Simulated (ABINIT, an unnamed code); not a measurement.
**InP (F-43m): third-order response**

Wanted: vibrational spectra of InP (F-43m) from linear and non-linear response.

Main program and level: ABINIT 10.8.3; DFT LDA, scalar-relativistic, plane waves, HGH norm-conserving pseudopotentials.

**Measured values to reproduce.**

For InP, zinc blende (B3) (undoped (001) wafer, vertical gradient freeze, not indented), “Effect of the Indentation Load on the Raman Spectra of the InP Crystal” (2022, pmc:9331096) gives, by confocal micro-Raman, 532 nm: Raman mode (TO) 306.9 ± 0.3 cm⁻¹ [TO mode is forbidden in backscattering from a (001) surface, so the line is weak].

Report form: the programs' logs are mostly left out.

The database entry behind the starting cell differs from later determinations by our own check (0.1 to 0.3 % short, probably kX units), so it need not match the best structure at ambient conditions.

In doubt: the program warns that the response may not be converged on this k-mesh (step 7), which bears on the force constants and all frequencies.

**1. The starting structure**

It takes space group F-43m (No. 216, cubic). The conventional cell has a = 5.823 Å, b = 5.823 Å, c = 5.823 Å, α = 90.00°, β = 90.00°, γ = 90.00°. Nearest to In lie 4 P at 2.52 Å. P has 4 In at 2.52 Å nearest. Farther neighbours are not listed.

**2. Relaxing the cell and atoms**

The harmonic expansion needs vanishing forces, and a free crystal bears no stress, so cell and atoms are brought to rest. Stress is more sensitive to the basis than forces are: the last 3 Ha under the cutoff are smoothed with ecutsm, and the cutoff is raised above that of the later runs.

The starting cell comes from a relaxation made beforehand in the unnamed code (LDA, PseudoDojo NC).

The input, relax.abi:

```
# relaxation
ionmov 2
optcell 2
dilatmx 1.08
ntime 40
tolmxf 1.0d-05
tolvrs 1.0d-14
prtwf 0
prtden 0
chksymtnons 0

# basis, mesh and filling
ecut 31.0
ecutsm 3.0
ixc 7
ngkpt 10 10 10
nshiftk 1
shiftk 0.0 0.0 0.0
istwfk *1
occopt 1
nband 4
nstep 100
diemac 9.0
prtebands 0
prtgsr 0

# cell and atoms
acell 3*1.0 Angstrom
rprim 
    0.0 2.91161687 2.91161687
    2.91161687 0.0 2.91161687
    2.91161687 2.91161687 0.0
ntypat 2
znucl 49 15
natom 2
typat 1 2
xred 
    0.0 0.0 0.0
    0.25 0.25 0.25
pp_dirpath "./pseudo"
pseudos "In.hgh, P.hgh"
```

Command:

```bash
$ OMP_NUM_THREADS=1 mpirun -n 4 abinit relax.abi > relax.log
```

Relaxation path:

| step | energy less that of the first step (eV) | largest force (eV/Å) | volume (Å³) |
| --- | --- | --- | --- |
| 1 | 0.0000 | 0.0000 | 49.37 |
| 2 | -0.0092 | 0.0000 | 48.87 |
| 3 | -0.0257 | 0.0000 | 46.83 |
| 4 | -0.0258 | 0.0000 | 46.98 |
| 5 | -0.0258 | 0.0000 | 46.97 |

| conventional cell, symmetrised | before | after | change |
| --- | --- | --- | --- |
| a (Å) | 5.823 | 5.727 | -1.6 % |
| b (Å) | 5.823 | 5.727 | -1.6 % |
| c (Å) | 5.823 | 5.727 | -1.6 % |
| volume (Å³/atom) | 24.68 | 23.49 | -4.9 % |

Final coordinates:

```cif
data_structure
_symmetry_space_group_name_H-M 'P 1'
_symmetry_Int_Tables_number 1
_cell_length_a 4.0499
_cell_length_b 4.0499
_cell_length_c 4.0499
_cell_angle_alpha 60.000
_cell_angle_beta 60.000
_cell_angle_gamma 60.000
_cell_volume 46.97
loop_
_atom_site_label
_atom_site_type_symbol
_atom_site_fract_x
_atom_site_fract_y
_atom_site_fract_z
_atom_site_occupancy
In1 In 0.00000 0.00000 0.00000 1
P2 P 0.25000 0.25000 0.25000 1
```

Read from the output:

```yaml
volume_per_atom: 23.49 Å³
pressure: -5.48e-5 GPa
```

The volume changes by -4.9 % from the cell with which this run began.

**3. Ground state**

First-order wavefunctions inherit every error of the ground state, hence the very tight tolvrs. The mesh is shifted off Γ, since shifted meshes converge sums over the zone faster.

The input, gs.abi:

```
# ground state
tolvrs 1.0d-16
prtden 1
prtwf 1

# basis, mesh and filling
ecut 24.0
ixc 7
ngkpt 8 8 8
nshiftk 4
shiftk 
    0.5 0.5 0.5
    0.5 0.0 0.0
    0.0 0.5 0.0
    0.0 0.0 0.5
istwfk *1
occopt 1
nband 4
nstep 100
diemac 9.0
prtebands 0
prtgsr 0

# cell and atoms
acell 3*1.0 Angstrom
rprim 
    0.0 2.863735355 2.863735355
    2.863735355 0.0 2.863735355
    2.863735355 2.863735355 0.0
ntypat 2
znucl 49 15
natom 2
typat 1 2
xred 
    0.0 0.0 0.0
    0.25 0.25 0.25
pp_dirpath "./pseudo"
pseudos "In.hgh, P.hgh"
```

Command:

```bash
$ OMP_NUM_THREADS=1 mpirun -n 4 abinit gs.abi > gs.log
```

This step gave:

```
pressure : -0.07857 GPa
```

The cell stands at -0.079 GPa, close enough for phonons.

**4. Empty bands**

Empty bands on the ground state's density check that the gap assumed so far is there in this cell.

The input, gap.abi:

```
# empty bands on the ground state's density
iscf -2
getden_filepath "gso_DEN"
tolwfr 1.0d-12
nbdbuf 2
prtwf 0

# basis, mesh and filling
ecut 24.0
ixc 7
ngkpt 12 12 12
nshiftk 1
shiftk 0.0 0.0 0.0
istwfk *1
occopt 1
nband 8
nstep 100
diemac 9.0
prtebands 0
prtgsr 0

# cell and atoms
acell 3*1.0 Angstrom
rprim 
    0.0 2.863735355 2.863735355
    2.863735355 0.0 2.863735355
    2.863735355 2.863735355 0.0
ntypat 2
znucl 49 15
natom 2
typat 1 2
xred 
    0.0 0.0 0.0
    0.25 0.25 0.25
pp_dirpath "./pseudo"
pseudos "In.hgh, P.hgh"
```

Command:

```bash
$ OMP_NUM_THREADS=1 mpirun -n 4 abinit gap.abi > gap.log
```

This step gave:

- gap on the k-mesh: 1.241 eV

In this cell the gap on the mesh is 1.2 eV, direct, so fixed occupations hold.

**5. Zone-centre response**

The derivative of the wavefunctions by k comes first, since the response to a field is built on it; then the field and the displacements that symmetry doesn't supply are solved at q = 0. By the 2n+1 theorem the first-order wavefunctions also give third derivatives: Raman tensors and the non-linear susceptibility.

It reads the wavefunctions written in step 3.

The input, dfpt_gamma.abi:

```
ndtset 3

# common to the responses
getwfk_filepath "gso_WFK"
kptopt 2
nqpt 1
qpt 0.0 0.0 0.0
asr 0
chneut 0

# d/dk
rfelfd1 2
rfdir1 1 1 1
iscf1 -3
tolwfr1 1.0d-20

# displacements, field
rfphon2 1
rfatpol2 1 2
rfdir2 1 1 1
rfelfd2 3
getddk2 1
tolvrs2 1.0d-10
prepanl2 1
prtden2 1

# third order
optdriver3 5
getden_filepath3 "gso_DEN"
get1den3 2
get1wf3 2
getddk3 1
d3e_pert1_elfd3 1
d3e_pert1_phon3 1
d3e_pert1_atpol3 1 2
d3e_pert1_dir3 1 1 1
d3e_pert2_elfd3 1
d3e_pert2_dir3 1 1 1
d3e_pert3_elfd3 1
d3e_pert3_dir3 1 1 1
usepead3 1
tolvrs3 1.0d-10

# basis, mesh and filling
ecut 24.0
ixc 7
ngkpt 8 8 8
nshiftk 4
shiftk 
    0.5 0.5 0.5
    0.5 0.0 0.0
    0.0 0.5 0.0
    0.0 0.0 0.5
istwfk *1
occopt 1
nband 4
nstep 100
diemac 9.0
prtebands 0
prtgsr 0

# cell and atoms
acell 3*1.0 Angstrom
rprim 
    0.0 2.863735355 2.863735355
    2.863735355 0.0 2.863735355
    2.863735355 2.863735355 0.0
ntypat 2
znucl 49 15
natom 2
typat 1 2
xred 
    0.0 0.0 0.0
    0.25 0.25 0.25
pp_dirpath "./pseudo"
pseudos "In.hgh, P.hgh"
```

Command:

```bash
$ OMP_NUM_THREADS=1 mpirun -n 4 abinit dfpt_gamma.abi > dfpt_gamma.log
```

This step gave:

```yaml
miss_of_the_charge_sum_rule: 0.001470 e
largest_acoustic_frequency_at_the_zone_centre_before_the_sum_rule: 0.75 cm⁻¹
highest_optical_zone_centre_mode_no_lo_to_term: 311.5 cm⁻¹
lowest_optical_zone_centre_mode: 311.5 cm⁻¹
mean_high_frequency_dielectric_constant: 9.649
largest_born_charge_in_size_third_of_the_trace: 2.355 e
```

Born charge (rows field, columns displacement), before the sum rule (e), principal values of the symmetric part by kind of site:

| atom | atoms with these values | low | middle | high | mean |
| --- | --- | --- | --- | --- | --- |
| In1 | 1 | 2.35 | 2.35 | 2.35 | 2.35 |
| P2 | 1 | -2.36 | -2.36 | -2.36 | -2.36 |

In full for In1:

```
2.35 0.00 0.00
0.00 2.35 0.00
0.00 0.00 2.35
```

High-frequency dielectric tensor:

```
9.65 0.00 0.00
0.00 9.65 0.00
0.00 0.00 9.65
```

The acoustic modes at Γ come out as far as 0.8 cm⁻¹ from zero, where they should vanish, a small numerical error; the Born charges miss their sum rule by 0.0015 e, which is good.

**6. Zone-centre analysis**

anaddb reads the merged derivatives, imposes the acoustic sum rule and charge neutrality, and adds the LO-TO term along chosen directions.

The input, anaddb.abi:

```
ddb_filepath "gamma_DDB"
output_file "anaddb.abo"
outdata_prefix "anaddb"
asr 1
chneut 1
enunit 2
eivec 1
nph1l 1
qph1l 0.0 0.0 0.0 1.0
dieflag 1
nph2l 3
qph2l 
    1.0 0.0 0.0 0.0
    0.0 0.0 1.0 0.0
    1.0 1.0 1.0 0.0
nlflag 1
ramansr 1
alphon 1
prtmbm 1
```

The input, mrgddb.in:

```
gamma_DDB
merged
3
dfpt_gammao_DS2_DDB
dfpt_gammao_DS3_DDB
gso_DDB
```

Command:

```bash
$ mrgddb < mrgddb.in > mrgddb.log
$ OMP_NUM_THREADS=1 anaddb anaddb.abi > anaddb.log
```

Numbers from this step:

```
miss of the charge sum rule          : 0.00147 e
mean static dielectric constant      : 12.10
highest mode moved by the LO-TO term : 348.9 cm⁻¹
```

No LO-TO term; unit eigenvectors of the mass-weighted matrix, from anaddb's displacements. Modes at Γ, with each element's share of the kinetic energy:

| mode | frequency (cm⁻¹) | symmetry | In % | P % |
| --- | --- | --- | --- | --- |
| 1 | 0.0 | acoustic | 79 | 21 |
| 2 | 0.0 | acoustic | 79 | 21 |
| 3 | 0.0 | acoustic | 79 | 21 |
| 4 | 311.5 | T2 | 21 | 79 |
| 5 | 311.5 | T2 | 21 | 79 |
| 6 | 311.5 | T2 | 21 | 79 |

Displacements in mode 5 (311.5 cm⁻¹), the largest set to 1:
```
In1  0.00 -0.27  0.00
P2   0.00  1.00  0.00
```

Trace of the oscillator strength, degenerate modes summed. Lines of the infrared spectrum (strongest = 100):

| position (cm⁻¹) | lines merged | IR intensity, relative |
| --- | --- | --- |
| 312 | 3 | 100 |

From anaddb's Raman susceptibilities, degenerate modes summed; transverse modes, the longitudinal lines of polar modes are not listed. Lines of the Raman spectrum (strongest = 100):

| position (cm⁻¹) | lines merged | Raman activity (Å⁴/amu), powder, relative |
| --- | --- | --- |
| 312 | 3 | 100 |

Static dielectric tensor (ions relaxed, fixed cell):

```
12.10  0.00  0.00
 0.00 12.10  0.00
 0.00  0.00 12.10
```

Non-linear optical d (pm/V). Tensor:

| field along | xx | yy | zz | yz | xz | xy |
| --- | --- | --- | --- | --- | --- | --- |
| x | 0 | 0 | 0 | 48.07 | 0 | 0 |
| y | 0 | 0 | 0 | 0 | 48.07 | 0 |
| z | 0 | 0 | 0 | 0 | 0 | 48.07 |

The rule moves no optical mode by more than 0.1 cm⁻¹.

**7. The same in the unnamed code**

The same cell goes through another code, with its own cutoff. The potentials differ. Its k mesh is centred on Γ.

This step: DFT LDA, scalar-relativistic, plane waves, PseudoDojo norm-conserving pseudopotentials (unnamed code).

The input, input.yaml:

```yaml
crystal:
  lattice:
    - [0.0, 2.8637353551, 2.8637353551]
    - [2.8637353551, 0.0, 2.8637353551]
    - [2.8637353551, 2.8637353551, 0.0]
  atoms:
    - { symbol: In, position: [0.0, 0.0, 0.0] }
    - { symbol: P, position: [0.25, 0.25, 0.25] }
kpoints:
  mp_grid: { grid: [8, 8, 8] }
hamiltonian:
  xc: lda
  pseudopotentials: { kind: nc, accuracy: standard }
scf:
  occupations: { method: fixed }
output:
  eigenvalues: true
phonons:
  method: dfpt
  dielectric: true
  rigid_motions: translations
  raman: true
```

Command:

```bash
$ dft run input.yaml --threads 4 --pin off --max-ram 8192MiB --backend cpu --events-out ev --progress --plain --runs-dir out
```

Run time: 2.1 min. Hardware: 4 threads; peak memory 1.2 GiB.

Read from the output:

```
gap on the k-mesh                                : 0.8637 eV
sum-rule residual before enforcement             : 1.72e-4 eV/Å²
miss of the charge sum rule                      : 6.83e-4 e
estimated error of the dielectric tensor         : 0.03137
estimated error of the Born charges              : 0.01473 e
highest optical zone-centre mode (no LO-TO term) : 324.5 cm⁻¹
lowest optical zone-centre mode                  : 324.5 cm⁻¹
mean high-frequency dielectric constant          : 10.86
largest Born charge in size (third of the trace) : 2.385 e
mean static dielectric constant                  : 13.18
highest mode moved by the LO-TO term             : 357.4 cm⁻¹
```

Transverse modes. Lines of the infrared spectrum (strongest = 100):

| position (cm⁻¹) | label | IR intensity ((D/Å)²/amu), degenerate modes summed, relative |
| --- | --- | --- |
| 324 | T2 | 100 |

Activity x (w_L - w)^4 (n + 1)/w, 532 nm, 300 K. Raman lines, with heights relative to the strongest:

| position (cm⁻¹) | label | Stokes intensity, strongest 100 |
| --- | --- | --- |
| 324 | T2 | 100 |

The log warns that the force constants on this k mesh are to be taken as unconverged.

**8. Side by side: ABINIT HGH and the unnamed code, PseudoDojo**

Numbers from this step:

- root-mean-square difference: 13 cm⁻¹
- largest difference: 13 cm⁻¹

Optical modes, paired by symmetry label. Frequencies side by side, by row:

| q (reciprocal lattice) | mode | ABINIT HGH (cm⁻¹) | unnamed code, PseudoDojo (cm⁻¹) |
| --- | --- | --- | --- |
| 0 0 0 | 4 | 311.5 | 324.5 |
| 0 0 0 | 5 | 311.5 | 324.5 |
| 0 0 0 | 6 | 311.5 | 324.5 |

The two runs side by side. Further quantities:

| quantity | ABINIT HGH | unnamed code, PseudoDojo |
| --- | --- | --- |
| mean ε∞ | 9.649 | 10.86 |
| largest Born charge in size (e; the first before, the second after the charge sum rule) | 2.355 | 2.385 |
| summed IR intensity ((D/Å)²/amu) | 15.73 | 16.14 |
| summed Raman activity (Å⁴/amu) | 378.3 | 491.4 |

At the zone centre the largest difference (acoustic modes at Γ apart) is 4 % of the highest mode; the summed Raman activity differs by 23 %.

**9. Summary of results**

```yaml
space_group_after_relaxation: F-43m
volume_per_atom: 23.5 Å³
highest_optical_zone_centre_mode_no_lo_to_term: 311.5 cm⁻¹
highest_mode_moved_by_the_lo_to_term: 348.9 cm⁻¹
mean_high_frequency_dielectric_constant: 9.65
largest_born_charge_in_size_third_of_the_trace: 2.36 e
mean_static_dielectric_constant: 12.1
imaginary_optical_modes_at_the_zone_centre_no_q_mesh_in_this_session: none
largest_difference_from_dft_pseudodojo: 13 cm⁻¹
```

In words: The largest Raman activity of InP (F-43m) lies at 312 cm⁻¹ and the strongest infrared line at 312 cm⁻¹ (transverse modes). At the LDA level the optical modes of InP (F-43m) at the zone centre (no LO-TO term) lie at 312 cm⁻¹. Along the directions run, the highest mode that the macroscopic field moves lies at 349 cm⁻¹. Lattice motion raises the mean dielectric constant from 9.649 to 12.10. The Raman intensities rest on static tensors of the transverse modes; green light lies near or above this gap, where resonance changes them. The Born charge of In is 2.354 e against a formal charge of +3: moving the atom carries less polarisation than a rigid ion would, as is usual in tetrahedral, largely covalent crystals. The Lyddane-Sachs-Teller relation holds: (ωLO/ωTO)² is 1.25 and ε₀/ε∞ is 1.25. ABINIT HGH and the unnamed code, PseudoDojo differ by 13.0 cm⁻¹ in the root mean square and by 13.0 cm⁻¹ at most, 4.2 % of the highest mode compared (acoustic modes at Γ left out); the two use different potentials, and the cell was not relaxed for the second set. The mean ε∞ is 9.649 against 10.86: the first is summed on the ground state's k mesh, while the unnamed code refines the mesh of its field response, and the potentials differ. These are harmonic frequencies at zero temperature: anharmonic shifts and linewidths and thermal expansion are left out. The HGH files keep few electrons and have no core correction, which is cheap but rough for In. The unnamed code's log warns that force constants on this k mesh are to be taken as unconverged.

Comparison with the measured values:

```
             quantity  measured  LDA norm-conserving, ABINIT
Raman mode, TO (cm⁻¹)     306.9                 312 (+1.5 %)
```

Measured values from pmc:9331096 (2022).

How well it matches: The Raman mode is off by +1.5 %. For Raman mode the calculation has a static lattice, without zero-point motion or thermal expansion. Limits of convergence are named above.

[Host names and launcher messages were left out of these logs when they were recorded.]

[Logs are printed without paths, hosts, clocks, repeated set-up lines and the standing remarks that a program may print on its own settings, such as how far it seeks lower states.]

[Hosts, paths, dates, database ids (printed as entryN), source tags and the programs' standing remarks are cut or masked in the printed files.]
